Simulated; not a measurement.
## TePd (P6_3/mmc): heat capacity C_V against temperature, fitted and tested on a withheld row

System: TePd (P6_3/mmc), 2 Te and 2 Pd in the cell. Cell as run: a = 4.157, b = 4.157, c = 5.617 Å, angles 90.0, 90.0, 120.0°, 4 atoms. From the study “TePd (P6_3/mmc): from the cell to its phonons”.

Method: DFT PBEsol, scalar-relativistic, plane waves, PAW; PAW set soft_1. Settings shared by all rows: cutoff 420 eV, 16×16×10 k-mesh, 2×2×2 q-mesh, Methfessel-Paxton occupations, smearing width 0.2 eV, PAW set soft 1. The program's warnings: eigensolver not converged and phonon interpolation lacks quadrupole term. The q mesh stands for a supercell only 8.3 Å across, so branches between the solved wavevectors are rough. Spin-orbit coupling is left out, which can matter for the heavy elements here. A phonon run warned that its eigensolver left some bands unconverged in a pass. These are harmonic frequencies at zero temperature: anharmonic shifts, linewidths and thermal expansion are left out.

Harmonic thermodynamic functions per atom, from the density of states. Interpolated from a 2×2×2 q mesh, rough between the solved points.

Results; the value marked ? is withheld:

```
temperature (K)  heat capacity C_V (J/mol-atom/K)
              0                              0.00
             50                             12.58
            100                             20.34
            200                             23.63
            300                             24.34
            400                             24.60
            500                                 ?
            600                             24.79
            700                             24.83
            800                             24.86
            900                             24.87
           1000                             24.89
```

**Question.** Fit the rows given and predict the heat capacity C_V at temperature = 500 K.

**Law.** At high temperature the harmonic heat capacity approaches 3R as C_V = 3R (1 − Θ²/20T² + b/T⁴), a parabola in 1/T², with Θ the second-moment Debye temperature. Only rows above 0.85 × 3R are used. In symbols, C_V = c0 + c1 w + c2 w², w = 10⁴/T², with heat capacity C_V in J/mol-atom/K.

**Fit.** Least squares on 8 rows gives c0 = 24.9436, c1 = -5.5748 and c2 = 1.2817.

```
temperature (K)         w  computed     fit  computed − fit
            200      0.25     23.63  23.630           0.000
            300   0.11111     24.34  24.340           0.000
            400    0.0625     24.60  24.600           0.000
            600  0.027778     24.79  24.790           0.000
            700  0.020408     24.83  24.830           0.000
            800  0.015625     24.86  24.857           0.003
            900  0.012346     24.87  24.875          -0.005
           1000      0.01     24.89  24.888           0.002
```

The intercept, 24.94, stands against 3R = 24.94 J/(mol K). From the linear term, Θ = √(−20 × 10⁴ c1 / c0) = 211 K.

**Prediction.** At temperature = 500 K, w = 0.04, so the law predicts 24.723 J/mol-atom/K. The computed value is 24.72 J/mol-atom/K, within one unit of its last digit of the prediction. The row lies between fitted rows, so this is an interpolation. The miss is of the size of the rounding of the printed values.

Measured cost: 9.4 min on 8 threads of Arm Neoverse V1, shared host (DFPT phonons, PBEsol, TePd, 4 atoms, k-mesh 16×16×10, cutoff 420 eV, q-mesh 2×2×2).

[Logs are printed without paths, hosts, clocks, repeated set-up lines and the standing remarks that a program may print on its own settings, such as how far it seeks lower states.]

[Hosts, paths, dates, database ids (printed as entryN), source tags and the programs' standing remarks are cut or masked in the printed files.]
